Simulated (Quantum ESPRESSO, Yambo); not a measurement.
# BaO2 (I4/mmm): Bethe-Salpeter spectra with Yambo, part 3 of 4

Aim: the absorption spectrum of BaO2 (I4/mmm) with electron-hole interaction, and what each part of the kernel does.

Quantum ESPRESSO 7.5 and Yambo 5.3.0; LDA and many-body steps on it, plane waves. Known limits of the many-body steps: not at the basis limit; no spin-orbit coupling; bindings not settled in the k mesh.

So far. Step 10 (Finite momentum (q 3)): The lowest state lies at 3.313 eV.

## 12. Window without empty bands

Level of this step: Bethe-Salpeter equation on LDA with a scissors shift, plane waves, norm-conserving pseudopotentials (Yambo).

The input, bse10.in:

```
optics
bss
bse
em1s
dipoles
rim_cut
RandQpts= 1000000
RandGvec= 1 RL
Chimod= "HARTREE"
BSKmod= "SEX"
BSEmod= "resonant"
BSSmod= "d"
BSENGexx= 30 Ry
BSENGBlk= 6 Ry
% BSEQptR
 1 | 1 |
%
% BSEBands
 10 | 11 |
%
% BEnRange
 0 | 7 | eV
%
% BDmRange
 0.1 | 0.1 | eV
%
BEnSteps= 141
% BLongDir
 1 | 0 | 0 |
%
% BndsRnXs
 1 | 62 |
%
NGsBlkXs= 6 Ry
% LongDrXs
 1 | 1 | 1 |
%
% KfnQP_E
 1.878 | 1.0 | 1.0 |
%
WRbsWF
```

On the command line:

```bash
OMP_NUM_THREADS=1 mpirun -n 4 yambo -F bse10.in -J bse10,bse3_W -C bse10 > bse10.log
```

The log of the run:

```text
 Yambo, version 5.3.0

 [02] CORE Variables Setup
 =========================

  [... cell, symmetries and grids as in the set-up ...]

  [02.05] Energies & Occupations
  ==============================

  [X] === General ===
  [X] Electronic Temperature                        :  0.000000  0.000000 [eV K]
  [X] Bosonic    Temperature                        :  0.000000  0.000000 [eV K]
  [X] Finite Temperature mode                       : no
  [X] El. density                                   :  0.44914E+24 [cm-3]
  [X] Fermi Level                                   :  8.601284 [eV]

  [X] === Gaps and Widths ===
  [X] Conduction Band Min                           :  1.905294 [eV]
  [X] Valence Band Max                              :  0.000000 [eV]
  [X] Filled Bands                                  :  11
  [X] Empty Bands                                   :   12  122
  [X] Direct Gap                                    :  1.905294 [eV]
  [X] Direct Gap localized at k                     :  13
  [X] Indirect Gap                                  :  1.905294 [eV]
  [X] Indirect Gap between kpts                     :  13  13
  [X] Last valence band width                       :  1.250957 [eV]
  [X] 1st conduction band width                     :  3.167096 [eV]

 [03] Transferred momenta grid and indexing
 ==========================================

 IBZ Q-points                                      :  13
 BZ  Q-points                                      :   64

 K/Q-points units:
 rlu = crystal or reduced units; cc = cartesian coordinates; iku = interal k-units

 Q [ 1]         [rlu]:  0.000000  0.000000  0.000000
 Q [ 2]         [rlu]: -0.79743E-17  0.14230E-16  0.25000
 Q [ 3]         [rlu]:  0.15949E-16 -0.28460E-16 -0.50000
[...]
[K+QP] Finite Temperature mode                    : no
  [K+QP] El. density                                :  0.44914E+24 [cm-3]
  [K+QP] Fermi Level                                :  0.000000 [eV]

  [K+QP] === Gaps and Widths ===
  [K+QP] Conduction Band Min                        :  1.905294 [eV]
  [K+QP] Valence Band Max                           :  0.000000 [eV]
  [K+QP] Filled Bands                               :  11
  [K+QP] Empty Bands                                :   12  122
  [K+QP] Direct Gap                                 :  1.905294 [eV]
  [K+QP] Direct Gap localized at k                  :  13
  [K+QP] Indirect Gap                               :  1.905294 [eV]
  [K+QP] Indirect Gap between kpts                  :  13  13
  [K+QP] Last valence band width                    :  1.250957 [eV]
  [K+QP] 1st conduction band width                  :  3.167096 [eV]

  [coarse-grid] Minimum Bare Gap        [ev]:  1.905294
  [coarse-grid] Minimum Gap Correction  [ev]:  0.000000

  Eqp @ K [ 1]
  -26.34048 -20.78210 -13.96511 -10.97297 -10.97297 -10.95533  -6.55424  -3.70825
  -3.708253 -1.195483 -1.195483  3.094648  4.362272  5.225274  7.013631  7.175202
    7.76649   7.76649   8.82519  15.94336  18.96290  18.96290  20.80161  20.80162
  Eqp @ K [ 2]
[...]
Eqp @ K [ 3]
[...]
Eqp @ K [ 8]
[...]
Eqp @ K [ 9]
[...]
-3.67400    -0.242644E-8   0.00000      1.90529      4.41366      5.70896      7.91946      8.56235
    8.64704   8.64704  10.79774  13.06590  13.06590  15.59909  15.86949  16.36747

 [06] Dipoles
 ============

  [06.01] Setup: observables and procedures
  =========================================

  [WARNING] [r,Vnl^pseudo] included in position and velocity dipoles.

  [WARNING] In case H contains other non local terms, these are neglected

 [07] Static Dielectric Matrix
 =============================

 [RD./bse3_W//ndb.em1s_fragment_1]-----------------------------------------------

[ERROR] STOP signal received while in[08.01.01] Transition pre-analysis @q1
[ERROR] The whole BSE has zero dimension !
```

4 MPI ranks of Intel Xeon Platinum 8259CL at 2.50GHz (Skylake/Cascade Lake), shared host.

The run stopped with an error.

The program's words: [ERROR] STOP signal received while in[08.01.01] Transition pre-analysis @q1 [ERROR] The whole BSE has zero dimension !

The fault put into this input: window without empty bands.

## 13. Empty states on the mesh, 6×6×6 mesh, 39 bands

This step: Quantum ESPRESSO 7.5; DFT, LDA, plane waves, norm-conserving pseudopotentials.

The input, pw.in:

```
&control
  calculation = 'nscf'
  prefix = 'x'
  outdir = 'o'
  pseudo_dir = 'pseudo'
/
&system
  ibrav = 0
  nat = 3
  ntyp = 2
  ecutwfc = 72.0
  nbnd = 39
  force_symmorphic = .true.
/
&electrons
  conv_thr = 1e-9
  electron_maxstep = 80
  diago_full_acc = .true.
  diago_thr_init = 5e-6
/
ATOMIC_SPECIES
  Ba 137.33 Ba.upf
  O 15.999 O.upf
CELL_PARAMETERS angstrom
  -1.9008000000 1.9008000000 3.3893000000
  1.9008000000 -1.9008000000 3.3893000000
  1.9008000000 1.9008000000 -3.3893000000
ATOMIC_POSITIONS crystal
  Ba 0.0000000000 0.0000000000 0.0000000000
  O 0.3922959898 0.3922959898 0.0000000000
  O 0.6077040102 0.6077040102 0.0000000000
K_POINTS automatic
  6 6 6 0 0 0
```

On the command line:

```bash
OMP_NUM_THREADS=1 mpirun -n 4 pw.x -nk 4 -in pw.in > pw.out
```

The log of the run:

```text
[banner, memory and clock lines left out]
Program PWSCF v.7.5 starts

     Atomic positions and unit cell read from directory:
     o/x.save/

     Message from routine setup:
     using ibrav=0 with symmetry is DISCOURAGED, use correct ibrav instead

     G-vector sticks info

     bravais-lattice index     =            0
     lattice parameter (alat)  =       8.1748  a.u.
     unit-cell volume          =     330.5517 (a.u.)^3
     number of atoms/cell      =            3
     number of atomic types    =            2
     number of electrons       =        22.00
[...]
k = 0.1897 0.1897 0.0000 (  3408 PWs)   bands (ev):

[...]
35.7911  37.6664  38.0576  39.4428  40.3130  41.5416  41.8079

          k = 0.3793 0.3793 0.0000 (  3408 PWs)   bands (ev):

[...]
16.4546  17.7851  21.6223  23.8740  23.9872  24.3946  25.1634  27.9617
    28.2708  28.4269  30.2425  30.2475  30.9563  33.6409  33.9221  35.6847
    35.8888  36.2439  38.3076  38.5446  39.0661  40.1623  40.7137

          k =-0.5690-0.5690 0.0000 (  3426 PWs)   bands (ev):

     [... further k-points ...]

     highest occupied, lowest unoccupied level (ev):     8.6013   10.5066

     XML data file, pseudopotentials, collected wavefunctions
```

Elapsed: 9.9 s, on 4 MPI ranks; peak memory 0.28 GiB.

This step gave:

| Property | Result |
| --- | --- |
| gap | 1.905 eV |
| k of the valence top | -0.5, -0.5, -0.5 |
| k of the conduction bottom | -0.5, -0.5, -0.5 |
| least direct gap | 1.905 eV |
| k points computed | 30 |
| lowest point of the top converged band, above the valence top | 31.88 eV |

On this mesh the gap is 1.905 eV.

## 14. Conversion and set-up

This step: Yambo 5.3.0; conversion and set-up on LDA, plane waves, norm-conserving pseudopotentials.

On the command line:

```bash
(cd o/x.save; p2y > p2y.log; mv SAVE ../..); yambo > setup.log
```

The log of the run:

```text
 Yambo, version 5.3.0

 [02] CORE Variables Setup
 =========================

  [02.01] Unit cells
  ==================

  Cell kind             :  Unknown
  Atoms in the cell     :  Ba  O
  number of Ba atoms    :  1
  number of O  atoms    :  2

  List of atomic masses
  Mass of Ba    :  137.3300
  Mass of O     :  15.99900

  List of atomic coordinates    : [cc]
  Ba1       :  0.000000  0.000000  0.000000  order 1
  O1       :  0.33155E-16  0.33155E-16   5.0252      order 2
  O2       : -0.19374E-15 -0.19374E-15   7.7845      order 3

[...]
Q [ 1]         [rlu]:  0.000000  0.000000  0.000000
 Q [ 2]         [rlu]: -0.26634E-17  0.68338E-17  0.16667
 Q [ 3]         [rlu]:  0.14470E-16 -0.61295E-17  0.33333
[...]
Q [ 8]         [rlu]:  0.94947E-16  0.33333     -0.94947E-16
 Q [ 9]         [rlu]:  0.38898E-16  0.33333      0.16667
 Q [10]         [rlu]:  0.14855E-15 -0.66667      0.33333
     [... 18 further rows ...]
 Q [29]         [rlu]:  0.333333  0.666667 -0.500000
 Q [30]         [rlu]:  0.500000  0.500000 -0.500000

  [03.01] X indexes
  =================

   [03.01.01] Sigma indexes
   ========================

 [06] Game Over & Game summary
```

## 15. k mesh (6×6×6)

This step: Bethe-Salpeter equation on LDA with a scissors shift, plane waves, norm-conserving pseudopotentials.

The input, bse12.in:

```
optics
bss
bse
em1s
dipoles
rim_cut
RandQpts= 1000000
RandGvec= 1 RL
Chimod= "HARTREE"
BSKmod= "SEX"
BSEmod= "resonant"
BSSmod= "d"
BSENGexx= 30 Ry
BSENGBlk= 4 Ry
% BSEQptR
 1 | 1 |
%
% BSEBands
 10 | 14 |
%
% BEnRange
 0 | 8 | eV
%
% BDmRange
 0.1 | 0.1 | eV
%
BEnSteps= 161
% BLongDir
 1 | 0 | 0 |
%
% BndsRnXs
 1 | 39 |
%
NGsBlkXs= 4 Ry
% LongDrXs
 1 | 1 | 1 |
%
% KfnQP_E
 1.878 | 1.0 | 1.0 |
%
WRbsWF
```

On the command line:

```bash
OMP_NUM_THREADS=1 mpirun -n 4 yambo -F bse12.in -J bse12 -C bse12 > bse12.log
```

The log of the run:

```text
 Yambo, version 5.3.0

 [02] CORE Variables Setup
 =========================

  [... cell, symmetries and grids as in the set-up ...]

  [02.05] Energies & Occupations
  ==============================

  [X] === General ===
  [X] Electronic Temperature                        :  0.000000  0.000000 [eV K]
  [X] Bosonic    Temperature                        :  0.000000  0.000000 [eV K]
  [X] Finite Temperature mode                       : no
  [X] El. density                                   :  0.44914E+24 [cm-3]
[...]
[08.01.04] Independent Particles properties @q1
   ===============================================

   ==========================================================

   [BSE] Exchange components :   919
   [BSE] Correlation components :    45   373

    [08.01.05.01] Screened interaction header I/O
    =============================================

    [08.01.05.02] Main kernel loop
    ==============================

    [08.01.05.03] Wave-Function Phases
    ==================================

    [BSE] WF phases found       :  77.33333 [o/o]

   [08.01.06] BSE solver(s) @q1
   ============================

   [08.01.07] Diago Solver @q1
   ===========================

 [11] Game Over & Game summary
```

This step gave:

* transitions in the window: 1296
* direct gap of the transition levels: 3.783 eV
* lowest state: 3.237 eV
* first strong exciton (over a fiftieth of the strongest listed): 3.802 eV
* binding of the lowest state below the direct gap: 0.5467 eV
* Coulomb term of one mesh cell: 0.5248 eV

The binding is 1.0 times the screened Coulomb term of one mesh cell (0.52 eV), so it is not shown settled.

The lowest state lies at 3.237 eV, 0.547 eV under the direct gap.

The ε₂ has structure finer than the step of the table below, so its rows give means over 0.25 eV, whole bins alone (the curve runs from 0 to 8 eV). Peaks (eV: height): BSE 6.350: 8.29, 7.250: 1.99; no electron-hole interaction 5.550: 0.812, 7.700: 3.39.

Field along x; broadening 0.1 eV; transition window only. Limits: finite bands, cutoff and mesh; no spin-orbit coupling; exciton not shown settled in the k mesh. ε₂ against photon energy; means over each step:

```
photon energy (eV)      BSE  no electron-hole interaction
              0.25  0.00569                       0.00378
              0.50  0.00621                       0.00405
              0.75  0.00682                       0.00437
              1.00  0.00754                       0.00472
              1.25  0.00837                       0.00512
              1.50  0.00937                       0.00557
              1.75   0.0106                       0.00609
              2.00   0.0121                       0.00669
              2.25   0.0139                       0.00739
              2.50   0.0164                       0.00822
              2.75   0.0199                       0.00922
              3.00   0.0254                        0.0104
              3.25   0.0359                        0.0119
              3.50   0.0684                        0.0139
              3.75    0.292                        0.0167
              4.00    0.247                        0.0220
              4.25    0.107                        0.0372
              4.50    0.127                        0.0421
              4.75    0.389                        0.0502
              5.00    0.485                        0.0827
              5.25    0.602                         0.286
              5.50    0.704                         0.652
              5.75     1.38                         0.462
              6.00     3.06                         0.386
              6.25     5.43                         0.362
              6.50     3.87                         0.723
              6.75     1.83                         0.681
              7.00     1.11                         0.843
              7.25     1.80                          1.29
              7.50     1.56                          2.47
              7.75    0.728                          2.88
```

The window of bands is narrower than in the first exciton run, so this row is not like for like with it.

## 16. Empty states on the mesh, 8×8×8 mesh, 39 bands

This step: Quantum ESPRESSO 7.5; DFT, LDA, plane waves, norm-conserving pseudopotentials.

Changes to pw.in since step 13:

```diff
@@ -32,2 +32,2 @@
 K_POINTS automatic
-  6 6 6 0 0 0
+  8 8 8 0 0 0
```

On the command line:

```bash
OMP_NUM_THREADS=1 mpirun -n 4 pw.x -nk 4 -in pw.in > pw.out
```

The log of the run:

```text
[banner, memory and clock lines left out]
Program PWSCF v.7.5 starts

     Atomic positions and unit cell read from directory:
     o/x.save/

     Message from routine setup:
     using ibrav=0 with symmetry is DISCOURAGED, use correct ibrav instead

     G-vector sticks info

     bravais-lattice index     =            0
     lattice parameter (alat)  =       8.1748  a.u.
     unit-cell volume          =     330.5517 (a.u.)^3
     number of atoms/cell      =            3
     number of atomic types    =            2
     number of electrons       =        22.00
[...]
k = 0.1422 0.1422 0.0000 (  3403 PWs)   bands (ev):

[...]
35.9249  37.5546  37.9931  39.0367  40.5050  41.1497  41.9123

          k = 0.2845 0.2845 0.0000 (  3410 PWs)   bands (ev):

[...]
16.0712  17.5695  21.7282  23.2320  25.3901  25.5199  26.6353  27.6503
    27.7063  28.7193  30.0907  30.5145  30.9865  33.6783  35.0918  36.4886
    36.8599  37.1426  37.4351  38.9023  38.9440  40.9578  41.4879

          k = 0.4267 0.4267 0.0000 (  3396 PWs)   bands (ev):

     [... further k-points ...]

     highest occupied, lowest unoccupied level (ev):     8.6013   10.5066

     XML data file, pseudopotentials, collected wavefunctions
```

It took 23 s on 4 MPI ranks; peak memory 0.28 GiB; 92 s of CPU time.

This step gave:

| Property | Result |
| --- | --- |
| gap | 1.905 eV |
| k of the valence top | -0.5, -0.5, -0.5 |
| k of the conduction bottom | -0.5, -0.5, -0.5 |
| least direct gap | 1.905 eV |
| k points computed | 59 |
| lowest point of the top converged band, above the valence top | 31.34 eV |

On this mesh the gap is 1.905 eV.

## 17. Conversion and set-up

This step: Yambo 5.3.0; conversion and set-up on LDA, plane waves, norm-conserving pseudopotentials.

On the command line:

```bash
(cd o/x.save; p2y > p2y.log; mv SAVE ../..); yambo > setup.log
```

The log of the run:

```text
 Yambo, version 5.3.0

 [02] CORE Variables Setup
 =========================

  [02.01] Unit cells
  ==================

  Cell kind             :  Unknown
  Atoms in the cell     :  Ba  O
  number of Ba atoms    :  1
  number of O  atoms    :  2

  List of atomic masses
  Mass of Ba    :  137.3300
  Mass of O     :  15.99900

  List of atomic coordinates    : [cc]
  Ba1       :  0.000000  0.000000  0.000000  order 1
  O1       :  0.33155E-16  0.33155E-16   5.0252      order 2
  O2       : -0.19374E-15 -0.19374E-15   7.7845      order 3

[...]
Q [ 1]         [rlu]:  0.000000  0.000000  0.000000
 Q [ 2]         [rlu]: -0.39871E-17  0.71150E-17  0.12500
 Q [ 3]         [rlu]: -0.79743E-17  0.14230E-16  0.25000
[...]
Q [ 8]         [rlu]:  0.17720E-16  0.12500      0.25000
 Q [ 9]         [rlu]:  0.41112E-17  0.12500      0.37500
 Q [10]         [rlu]:  0.36515E-16  0.25000     -0.36515E-16
     [... 38 further rows ...]
 Q [49]         [rlu]:  0.250000  0.500000 -0.375000
 Q [50]         [rlu]:  0.250000  0.625000 -0.625000

 Remaining 9 points informations can be written running with -fatlog

  [03.01] X indexes
  =================

   [03.01.01] Sigma indexes
   ========================

 [06] Game Over & Game summary
```

## 18. k mesh (8×8×8)

This step: Bethe-Salpeter equation on LDA with a scissors shift, plane waves, norm-conserving pseudopotentials.

bse14.in, as its differences from bse12.in of step 15:

```diff
@@ -21,3 +21,3 @@
 % BEnRange
- 0 | 8 | eV
+ 0 | 7 | eV
 %
@@ -26,3 +26,3 @@
 %
-BEnSteps= 161
+BEnSteps= 141
 % BLongDir
```

On the command line:

```bash
OMP_NUM_THREADS=1 mpirun -n 4 yambo -F bse14.in -J bse14 -C bse14 > bse14.log
```

The log of the run:

```text
 Yambo, version 5.3.0

 [02] CORE Variables Setup
 =========================

  [... cell, symmetries and grids as in the set-up ...]

  [02.05] Energies & Occupations
  ==============================

  [X] === General ===
  [X] Electronic Temperature                        :  0.000000  0.000000 [eV K]
  [X] Bosonic    Temperature                        :  0.000000  0.000000 [eV K]
  [X] Finite Temperature mode                       : no
  [X] El. density                                   :  0.44914E+24 [cm-3]
[...]
[08.01.04] Independent Particles properties @q1
   ===============================================

   ==========================================================

   [BSE] Exchange components :   919
   [BSE] Correlation components :    45   533

    [08.01.05.01] Screened interaction header I/O
    =============================================

    [08.01.05.02] Main kernel loop
    ==============================

    [08.01.05.03] Wave-Function Phases
    ==================================

    [BSE] WF phases found       :  83.13559 [o/o]

   [08.01.06] BSE solver(s) @q1
   ============================

   [08.01.07] Diago Solver @q1
   ===========================

 [11] Game Over & Game summary
```

Numbers from this step:

| Quantity | Value |
| --- | --- |
| transitions in the window | 3072 |
| direct gap of the transition levels | 3.783 eV |
| lowest state | 3.300 eV |
| first strong exciton (over a fiftieth of the strongest listed) | 3.697 eV |
| binding of the lowest state below the direct gap | 0.4832 eV |
| Coulomb term of one mesh cell | 0.3937 eV |

The binding is 1.2 times the screened Coulomb term of one mesh cell (0.39 eV), so it is not shown settled.

The lowest state lies at 3.300 eV, 0.483 eV under the direct gap.

[end of part 3 of 4]

[Paths, hosts, dates, memory and timing lines, banners, echoed tables and standing remarks are left out of the program output.]

[Logs are printed without paths, hosts, clocks, repeated set-up lines and the standing remarks that a program may print on its own settings, such as how far it seeks lower states.]

[Runs of the session that timed out or met a known fault of the program may be left out.]

[Hosts, paths, dates, database ids (printed as entryN), source tags and the programs' standing remarks are cut or masked in the printed files.]
